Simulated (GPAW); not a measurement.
# Li K ELNES/XANES of LiPd (P-6m2) from DFT, part 2 of 2

Aim: the near-edge shape at the Li K edge of LiPd (P-6m2), and what the core hole does to it.

GPAW 26.7.0; X-ray absorption from dipole matrix elements to empty bands, plane-wave PAW LDA.

So far. Step 5 (Spectrum with XCH, Li atom 2): The total-energy difference is 56.34 eV. One term is added: -3.34 eV, since the hole is spin-paired here and a spin-polarised one costs that much less in the free atom (computed apart). The photon energy is then 53.00 eV. The tabulated edge of the element is 54.7 eV. The functional leaves an error in such absolute values: in the free atom LDA prices this hole 1.0 eV below PBE (computed apart), and PBE is itself good to a few eV.

### 7. Supercell without a hole, the energy reference

The cell and mesh change for the next run, so it gets a reference energy of its own.

File scf.py:

```python
import numpy as np
from ase import Atoms
from ase.parallel import parprint, paropen
from gpaw import GPAW, PW, FermiDirac, Mixer, MixerDif, setup_paths
from gpaw.test import gen
setup_paths.insert(0, '.')
gen('Li', name='nch1s', xcname='LDA', corehole=(1, 0, 0), write_xml=True)
from gpaw.mpi import world
world.barrier()

atoms = Atoms('Pd6Li6',
    cell=[[4.15095, 2.3965521, 0],
     [4.15095, -2.3965521, 0],
     [0, 0, -8.2612]],
    scaled_positions=[[0.33333333, 0.66666667, 0.75],
     [0.33333333, 0.66666667, 0.25],
     [0.66666667, 0, 0.75],
     [0.66666667, 0, 0.25],
     [0, 0.33333333, 0.75],
     [0, 0.33333333, 0.25],
     [0, 0, 0],
     [0, 0, 0.5],
     [0.33333333, 0.33333333, 0],
     [0.33333333, 0.33333333, 0.5],
     [0.66666667, 0.66666667, 0],
     [0.66666667, 0.66666667, 0.5]],
    pbc=True)
atoms.calc = calc = GPAW(legacy_gpaw=True, mode=PW(500), xc='LDA', setups={6: 'nch1s'},
    kpts={'size': (4, 4, 2), 'gamma': True}, occupations=FermiDirac(0.1),
    charge=0, mixer=Mixer(0.1, 5, 50), maxiter=150,
    convergence={'density': 0.0001}, txt='scf.txt')
energy = atoms.get_potential_energy() + calc.get_reference_energy()
ef = calc.get_fermi_level()
out = dict(energy=energy, fermi=ef, forces=atoms.get_forces().tolist())
parprint(f'all-electron energy {energy:.4f} eV, Fermi level {ef:.4f} eV')
ev = np.array([[calc.get_eigenvalues(k, s) for k in range(len(calc.get_ibz_k_points()))] for s in range(calc.get_number_of_spins())])
out['homo'], out['lumo'], out['counts'] = ev[ev < ef].max(), ev[ev > ef].min(), sorted(set((ev < ef).sum((0, 2)).tolist()))
out['filled'] = (ev[:, 0] < ef).sum(1).tolist()
import json
with paropen('out.json', 'w') as f:
    json.dump(out, f)
```

Launch:

```sh
OMP_NUM_THREADS=1 mpirun -n 4 gpaw python scf.py
```

Run time: 24 s. Hardware: 4 MPI ranks of Arm Neoverse V1, shared host; peak memory 0.28 GiB; 97 s of CPU time.

Reference energy: -823834.468 eV with the cores included.

### 8. Spectrum with XCH, Li atom 2

A smaller cell brings the holes closer; here they are 4.8 Å apart.

Changed against the first core-hole run: supercell atoms from 24 to 12; the field's mesh follows (3×3×3 to 4×4×2).

File xas.py:

```python
import numpy as np
from ase import Atoms
from ase.parallel import parprint, paropen
from gpaw import GPAW, PW, FermiDirac, Mixer, MixerDif, setup_paths
from gpaw.test import gen
setup_paths.insert(0, '.')
gen('Li', name='fch1s', xcname='LDA', corehole=(1, 0, 1), write_xml=True)
from gpaw.mpi import world
world.barrier()

atoms = Atoms('Pd6Li6',
    cell=[[4.15095, 2.3965521, 0],
     [4.15095, -2.3965521, 0],
     [0, 0, -8.2612]],
    scaled_positions=[[0.33333333, 0.66666667, 0.75],
     [0.33333333, 0.66666667, 0.25],
     [0.66666667, 0, 0.75],
     [0.66666667, 0, 0.25],
     [0, 0.33333333, 0.75],
     [0, 0.33333333, 0.25],
     [0, 0, 0],
     [0, 0, 0.5],
     [0.33333333, 0.33333333, 0],
     [0.33333333, 0.33333333, 0.5],
     [0.66666667, 0.66666667, 0],
     [0.66666667, 0.66666667, 0.5]],
    pbc=True)
atoms.calc = calc = GPAW(legacy_gpaw=True, mode=PW(500), xc='LDA', setups={6: 'fch1s'},
    kpts={'size': (4, 4, 2), 'gamma': True}, occupations=FermiDirac(0.1),
    charge=-1, mixer=Mixer(0.1, 5, 50), maxiter=150,
    convergence={'density': 0.0001}, txt='scf.txt')
energy = atoms.get_potential_energy() + calc.get_reference_energy()
ef = calc.get_fermi_level()
out = dict(energy=energy, fermi=ef, forces=atoms.get_forces().tolist())
parprint(f'all-electron energy {energy:.4f} eV, Fermi level {ef:.4f} eV')
ev = np.array([[calc.get_eigenvalues(k, s) for k in range(len(calc.get_ibz_k_points()))] for s in range(calc.get_number_of_spins())])
out['homo'], out['lumo'], out['counts'] = ev[ev < ef].max(), ev[ev > ef].min(), sorted(set((ev < ef).sum((0, 2)).tolist()))
out['filled'] = (ev[:, 0] < ef).sum(1).tolist()

from ase.units import Ha
from gpaw.xas import dipole_matrix_elements
nb = int(calc.get_number_of_electrons() / 2) + 131
top, nb = nb, nb + 8 + nb // 12
nscf = calc.fixed_density(kpts={'size': (5, 5, 3), 'gamma': True}, nbands=nb,
    convergence={'bands': top, 'eigenstates': 1e-5}, maxiter=60, txt='nscf.txt')
cell = atoms.cell.array
ops = [cell.T @ U.T @ np.linalg.inv(cell.T) for U in nscf.wfs.kd.symmetry.op_scc]
E = np.arange(-6, 34, 0.1)
fwhm = np.interp(E, [4, 25], [0.9, 3.5])
Y, X, zero, highest = 0, 0, 1e9, 1e9
for spin in range(nscf.get_number_of_spins()):
    wfs = nscf.wfs
    A = dipole_matrix_elements(wfs.setups[6])
    eps = np.zeros((wfs.kd.nibzkpts, nb))
    d = np.zeros((3, A.shape[1], wfs.kd.nibzkpts, nb), complex)
    for kpt in wfs.kpt_u:
        if kpt.s == spin and 6 in kpt.P_ani:
            eps[kpt.k] = kpt.eps_n * Ha
            d[:, :, kpt.k] = (kpt.weight * wfs.nspins / 2) ** 0.5 * np.inner(A, kpt.P_ani[6])
    world.sum(eps)
    world.sum(d)
    T = np.einsum('amkn,bmkn->abkn', d, d.conj()).real
    T = sum(np.einsum('ai,ijkn,bj->abkn', R, T, R) for R in ops) / len(ops)
    empty = eps > ef
    zero, highest = min(zero, eps[empty].min()), min(highest, eps[:, top - 1].min())
    lines = [(eps, T, empty)] if spin == 0 else lines + [(eps, T, empty)]
for eps, T, empty in lines:
    f = np.einsum('aakn->akn', T).reshape(3, -1)
    x = eps.ravel() - zero
    w = np.interp(x, E, fwhm) / 2.35482
    g = np.exp(-0.5 * ((E[:, None] - x) / w) ** 2) / (w * (2 * np.pi) ** 0.5)
    Y = Y + (f * empty.ravel()) @ g.T
    X = X + (f * ~empty.ravel()) @ g.T
out.update(E=E.round(2).tolist(), xas=Y.tolist(), xes=X.tolist(), zero=zero, valid=highest - zero, nk=len(eps), nb=nb)
for i in range(0, len(E), 10):
    parprint(f'{E[i]:7.2f}', *(f'{v:10.3e}' for v in Y[:, i]))
import json
with paropen('out.json', 'w') as f:
    json.dump(out, f)
```

Launch:

```sh
OMP_NUM_THREADS=1 mpirun -n 4 gpaw python xas.py
```

Run time: 82 s. Hardware: 4 MPI ranks; peak memory 0.33 GiB; 5.5 min of CPU time.

```
E (eV)  first run  this run
  -2.0       0.00      0.00
  -1.0       0.00      0.00
   0.0       0.45      0.45
   1.0       1.65      1.50
   2.0       0.83      1.02
   3.0       0.87      0.54
   4.0       0.61      0.73
   5.0       0.55      0.53
   6.0       1.31      1.18
   7.0       1.37      1.66
   8.0       1.36      1.53
   9.0       1.22      1.07
  10.0       1.55      1.40
  11.0       1.80      1.56
  12.0       1.33      1.30
  13.0       0.87      1.18
  14.0       0.71      0.84
  15.0       0.75      0.61
  16.0       0.68      0.64
  17.0       0.63      0.71
  18.0       0.66      0.69
  19.0       0.64      0.61
  20.0       0.59      0.54
  21.0       0.54      0.51
  22.0       0.51      0.49
  23.0       0.48      0.47
  24.0       0.46      0.46
  25.0       0.46      0.47
  26.0       0.48      0.49
  27.0       0.50      0.51
  28.0       0.53      0.53
  29.0       0.57      0.57
  30.0       0.61      0.62
  31.0       0.63      0.65
  32.0       0.62      0.63
```

The scaled spectrum changes by 16 % r.m.s. Another feature, at 7.3 eV (1.68), becomes the highest below 16 eV; the one at 10.7 eV (1.83) is now at 10.7 eV (1.60).

The photon energy of the zero moves by -0.06 eV.

### 9. What the core hole does

Both curves are counted from their own zero, so only the shift of weight within the empty states shows.

```
E (eV)  no hole   XCH
  -2.0     0.00  0.00
  -1.0     0.00  0.00
   0.0     0.10  0.45
   1.0     0.78  1.65
   2.0     0.66  0.83
   3.0     0.68  0.87
   4.0     0.62  0.61
   5.0     0.29  0.55
   6.0     0.65  1.31
   7.0     0.79  1.37
   8.0     0.88  1.36
   9.0     0.96  1.22
  10.0     0.86  1.55
  11.0     1.42  1.80
  12.0     1.88  1.33
  13.0     1.71  0.87
  14.0     1.49  0.71
  15.0     1.33  0.75
  16.0     1.21  0.68
  17.0     1.09  0.63
  18.0     1.01  0.66
  19.0     1.00  0.64
  20.0     0.97  0.59
  21.0     0.87  0.54
  22.0     0.77  0.51
  23.0     0.69  0.48
  24.0     0.62  0.46
  25.0     0.54  0.46
  26.0     0.51  0.48
  27.0     0.52  0.50
  28.0     0.53  0.53
  29.0     0.53  0.57
  30.0     0.55  0.61
  31.0     0.59  0.63
  32.0     0.61  0.62
```

With each curve scaled to its own mean, the area from −2 to 6 eV with the hole is 5.5 against 3.5, and the centre of weight from −1 to 20 eV moves by -2.2 eV: the hole pulls the absorber's empty states down.

### 10. Results

* absorber and edge: Li K, atom 2 of the ground-state input (counted from 1)
* surroundings: 6 Pd at 2.61 Å and 6 Li at 2.77 Å (anticuboctahedral, as in hcp, site symmetry -6m2)
* highest intensity below 16 eV: 10.7 eV above the zero, height 1.83
* photon energy of the zero, with the added terms: 53.0 eV (raw 56.3 eV; LDA puts this hole about 1 eV below PBE, itself good to a few eV)

**Reading.** The Li K edge of atom 2, with 6 Pd at 2.61 Å and 6 Li at 2.77 Å (anticuboctahedral, as in hcp, site symmetry -6m2), has its highest intensity of the first 16 eV at 10.7 eV above the zero, near 64 eV in photon energy (LDA puts this hole about 1 eV below PBE, itself good to a few eV), 1.8 times the mean level of the first 20 eV (Gaussian full width 0.9 eV up to 4 eV, rising linearly to 3.5 eV at 25 eV). With each curve scaled to its own mean, the area from −2 to 6 eV with the hole is 5.5 against 3.5, and the centre of weight from −1 to 20 eV moves by -2.2 eV: the hole pulls the absorber's empty states down. Changing the core hole to FCH alters the shape by 4 % r.m.s., so the result is insensitive to this choice. Changing the supercell atoms from 24 to 12 alters the shape by 16 % r.m.s., a modest effect on the whole, though the highest intensity moves to 7.3 eV. At the Li K edge of atom 2 polarisation matters most near 0.9 eV, where the curves differ by 1.0 on this scale. The mesh is coarse (0.30 Å⁻¹ between points), so small maxima may be mesh ripples. The structure is a published determination, not relaxed.

[Logs are printed without paths, hosts, clocks, repeated set-up lines and the standing remarks that a program may print on its own settings, such as how far it seeks lower states.]

[Hosts, paths, dates, database ids (printed as entryN), source tags and the programs' standing remarks are cut or masked in the printed files.]

[Lists of maxima count a maximum above −3 eV only where it reaches 4 % of the highest in the window and stands out from its surroundings by 2 % of it (1.5 % where it reaches 55 %); shoulders and weaker maxima are passed over, and of the rest the first, up to two pre-edge ones and the few strongest are named.]
